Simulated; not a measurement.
## EuAsPt: parallel and opposed starts

Aim: find out whether EuAsPt carries moments, and which collinear order costs least.

Main program and level: unnamed code; LDA with U = 6 eV on Eu f; plane-wave spin-polarised DFT, collinear, default PAW files, self-consistent single point.

Experimental background.

For EuPtAs, tetragonal LaPtSi-type (Pb-flux-grown single crystal, field-polarised state, 2 K), “Complex magnetic phase diagram in noncentrosymmetric EuPtAs” (2021, arxiv:2111.03879) gives, by isothermal magnetisation: moment (saturated moment per Eu, field along c above 8.2 T) 7 μB [Field-polarised saturation moment along c, not the zero-field ordered moment of the …].

Report form: the programs' logs are mostly left out.

### 1. The structure

It takes space group I4_1md (No. 109, tetragonal). Conventional cell: a = 4.232 Å, b = 4.232 Å, c = 14.946 Å, α = 90.00°, β = 90.00°, γ = 90.00°. Nearest to Eu lie 6 As at 3.23 to 3.28 Å and 6 Pt at 3.24 to 3.27 Å. Nearest to As lie 3 Pt at 2.46 to 2.47 Å and 6 Eu at 3.23 to 3.28 Å. Pt has 3 As at 2.46 to 2.47 Å and 6 Eu at 3.24 to 3.27 Å nearest. Farther neighbours are not listed.

### 2. Order 1, typed as ferro ++

The first start has every moment pointing the same way.

Input file input.yaml:

```yaml
crystal:
  lattice:
    - [-2.1158131556, 2.1158131556, 7.4732050028]
    - [2.1158131556, -2.1158131556, 7.4732050028]
    - [2.1158131556, 2.1158131556, -7.4732050028]
  atoms:
    - { symbol: Eu, position: [0.74953758, 0.74953758, 0.0], spin: 7.0 }
    - { symbol: Eu, position: [0.49953758, 0.99953758, 0.5], spin: 7.0 }
    - { symbol: As, position: [0.33150603, 0.33150603, 0.0] }
    - { symbol: As, position: [0.08150603, 0.58150603, 0.5] }
    - { symbol: Pt, position: [0.91603045, 0.41603045, 0.5] }
    - { symbol: Pt, position: [0.16603045, 0.16603045, 0.0] }
magnetization:
  spin_polarized: true
kpoints:
  mp_grid: { grid: [12, 12, 12] }
hamiltonian:
  xc: lda
  hubbard: { sites: [{ species: Eu, l: f, u_eff: 6.0 }] }
scf:
  occupations: { method: fermi_dirac, width: 0.1 }
  lower_state_search: "off"
checkpoint:
  write: ground.run
  compress: false
  write_wavefunctions: false
  write_every: 100000
```

On the command line:

```bash
dft run input.yaml --threads 4 --pin off --max-ram 8192MiB --backend cpu --events-out ev --progress --plain --runs-dir out
```

Wall time 1.9 min (4 threads of Arm Neoverse V2, shared host); peak memory 2.4 GiB.

Site moment by atom:

| atom | site moment (μB) |
| --- | --- |
| Eu1 | 6.89 |
| Eu2 | 6.89 |
| As3 | -0.02 |
| As4 | -0.02 |
| Pt5 | -0.03 |
| Pt6 | -0.03 |

The run ends ferromagnetic, with moments up to 6.89 μB.

### 3. Order 2, typed as antiferro q=(0,1/2,0) +−+−

Wavevectors q are in fractions of the reciprocal vectors of the first cell as typed.

Now an order with opposed moments, at the same cutoff and smearing.

The cell is doubled to 12 atoms to hold this order.

input.yaml, the sections that differ from step 2:

```yaml
crystal:
  lattice:
    - [-2.1158131556, 2.1158131556, 7.4732050028]
    - [4.2316263112, -4.2316263112, 14.9464100056]
    - [2.1158131556, 2.1158131556, -7.4732050028]
  atoms:
    - { symbol: Eu, position: [0.74953758, 0.37476879, 0.0], spin: 7.0 }
    - { symbol: Eu, position: [0.74953758, 0.87476879, 0.0], spin: -7.0 }
    - { symbol: Eu, position: [0.49953758, 0.49976879, 0.5], spin: 7.0 }
    - { symbol: Eu, position: [0.49953758, 0.99976879, 0.5], spin: -7.0 }
    - { symbol: As, position: [0.33150603, 0.165753015, 0.0] }
    - { symbol: As, position: [0.33150603, 0.665753015, 0.0] }
    - { symbol: As, position: [0.08150603, 0.290753015, 0.5] }
    - { symbol: As, position: [0.08150603, 0.790753015, 0.5] }
    - { symbol: Pt, position: [0.91603045, 0.208015225, 0.5] }
    - { symbol: Pt, position: [0.91603045, 0.708015225, 0.5] }
    - { symbol: Pt, position: [0.16603045, 0.083015225, 0.0] }
    - { symbol: Pt, position: [0.16603045, 0.583015225, 0.0] }
kpoints:
  mp_grid: { grid: [12, 6, 12] }
# magnetization, hamiltonian, scf, checkpoint: as in step 2
```

Elapsed: 0.58 s, on 4 threads; peak memory 0.26 GiB.

The input was rejected at the start.

The program's message: “Error: checkpoint.write: ground.run already holds an earlier run's record — point checkpoint.write elsewhere, resume that run or, if it is complete, take its recorded result, or move the directory awa …”

The program's reason: checkpoint.write: ground.run already holds an earlier run's record — point checkpoint.write elsewhere, resume that run or, if it is complete, take its recorded result, or move the directory away.

### 4. Run 3 (antiferro q=(0,0,1/2) +−+−)

This order needs a doubled cell of 12 atoms.

input.yaml, the sections that differ from step 3:

```yaml
crystal:
  lattice:
    - [-2.1158131556, 2.1158131556, 7.4732050028]
    - [2.1158131556, -2.1158131556, 7.4732050028]
    - [4.2316263112, 4.2316263112, -14.9464100056]
  atoms:
    - { symbol: Eu, position: [0.74953758, 0.74953758, 0.0], spin: 7.0 }
    - { symbol: Eu, position: [0.74953758, 0.74953758, 0.5], spin: -7.0 }
    - { symbol: Eu, position: [0.49953758, 0.99953758, 0.25], spin: 7.0 }
    - { symbol: Eu, position: [0.49953758, 0.99953758, 0.75], spin: -7.0 }
    - { symbol: As, position: [0.33150603, 0.33150603, 0.0] }
    - { symbol: As, position: [0.33150603, 0.33150603, 0.5] }
    - { symbol: As, position: [0.08150603, 0.58150603, 0.25] }
    - { symbol: As, position: [0.08150603, 0.58150603, 0.75] }
    - { symbol: Pt, position: [0.91603045, 0.41603045, 0.25] }
    - { symbol: Pt, position: [0.91603045, 0.41603045, 0.75] }
    - { symbol: Pt, position: [0.16603045, 0.16603045, 0.0] }
    - { symbol: Pt, position: [0.16603045, 0.16603045, 0.5] }
kpoints:
  mp_grid: { grid: [12, 12, 6] }
# magnetization, hamiltonian, scf, checkpoint: as in step 3
```

Elapsed: 9.9 s, on 4 threads; peak memory 3.4 GiB.

The input was rejected at the start.

The program's message: “Error: memory limit exceeded: the `cold-start seed` phase needs 9.05 GiB against the run's memory maximum of 8.00 GiB; largest carriers: wavefunctions 5.55 GiB, hubbard atomic tables 2.92 GiB, unmodel …”

The program's reason: memory limit exceeded: the `cold-start seed` phase needs 9.05 GiB against the run's memory maximum of 8.00 GiB.

### 5. Run 4 (antiferro +−)

A self-consistent run from these starting moments shows which magnetic state they lead to.

input.yaml, the sections that differ from step 4:

```yaml
crystal:
  lattice:
    - [-2.1158131556, 2.1158131556, 7.4732050028]
    - [2.1158131556, -2.1158131556, 7.4732050028]
    - [2.1158131556, 2.1158131556, -7.4732050028]
  atoms:
    - { symbol: Eu, position: [0.74953758, 0.74953758, 0.0], spin: 7.0 }
    - { symbol: Eu, position: [0.49953758, 0.99953758, 0.5], spin: -7.0 }
    - { symbol: As, position: [0.33150603, 0.33150603, 0.0] }
    - { symbol: As, position: [0.08150603, 0.58150603, 0.5] }
    - { symbol: Pt, position: [0.91603045, 0.41603045, 0.5] }
    - { symbol: Pt, position: [0.16603045, 0.16603045, 0.0] }
kpoints:
  mp_grid: { grid: [12, 12, 12] }
# magnetization, hamiltonian, scf, checkpoint: as in step 4
```

Wall time 3 min (4 threads); peak memory 4 GiB.

The run ends antiferromagnetic, with moments up to 6.89 μB.

### 6. Ranking

Lowest of the starts tried; no proof of the ground state. Ranking, by row:

| typed order | final state | order kept | energy over the lowest (meV an atom) | energy (meV a magnetic atom) | largest moment (μB) | net moment (μB a cell) | atoms |
| --- | --- | --- | --- | --- | --- | --- | --- |
| ferro ++ | ferromagnetic | yes | 0 | 0 | 6.887 | 13.98 | 6 |
| antiferro +- | antiferromagnetic | yes | 0.05 | 0.15 | 6.889 | 0 | 6 |

### 7. What came out

| Quantity | Value |
| --- | --- |
| lowest state found | ferromagnetic (typed ferro ++) |
| largest site moment in that state | 6.89 μB |
| net moment a cell in that state | 14.0 μB |
| next state | antiferromagnetic, 0.150 meV a magnetic atom higher |

What this shows: Of the runs that finished, the ferromagnetic state from the start «ferro ++» lies lowest, with moments up to 6.89 μB, 0.15 meV a magnetic atom below the next, an antiferromagnetic state. The two lowest states lie so close that the mesh, the functional or spin–orbit coupling could swap them. The moments on Eu change by no more than 1 % between the orders, so they keep their size. Not in the ranking, since the run did not finish: «antiferro q=(0,1/2,0) +−+−» and «antiferro q=(0,0,1/2) +−+−». These are free energies at a smearing of 0.1 eV; extrapolated to zero width the step to the next state is 0.0967 meV a magnetic atom.

What this leaves open: Only free energies at a smearing of 0.1 eV are compared; with states at the Fermi level the differences shift at zero width. Only 2 distinct collinear end states were compared; further patterns, canted and longer-period orders are not in the ranking. Computed site moments are spin alone, and a bulk measurement is set against the net moment of the parallel state; measured ones hold the orbital part as well. The cell is a computed entry of a database, at its computed volume; whether it is the phase that this substance takes at low temperature was not checked, so the results belong to this structure alone. The program's own search for lower states was off in the run that this rests on. The 4f shell is half filled, so it carries no orbital moment to first order.

Comparison with the measured values:

```
                                     quantity  measured  LDA with U = 6 eV on Eu f
moment (net of the parallel state, a Eu) (μB)         7              6.99 (-0.2 %)
```

Measured values from arxiv:2111.03879 (2021).

Verdict: The moment is off by -0.2 %. No cell relaxation is part of this session.

[Logs and program files are shortened in this print: banners, set-up blocks, solver, clock and traceback lines can be left out without a mark of their own.]

[Logs are printed without paths, hosts, clocks, repeated set-up lines and the standing remarks that a program may print on its own settings, such as how far it seeks lower states.]

[Hosts, paths, dates, database ids (printed as entryN), source tags and the programs' standing remarks are cut or masked in the printed files.]

[Where a cell is said to come from a database of computed structures, the database is the Materials Project.]
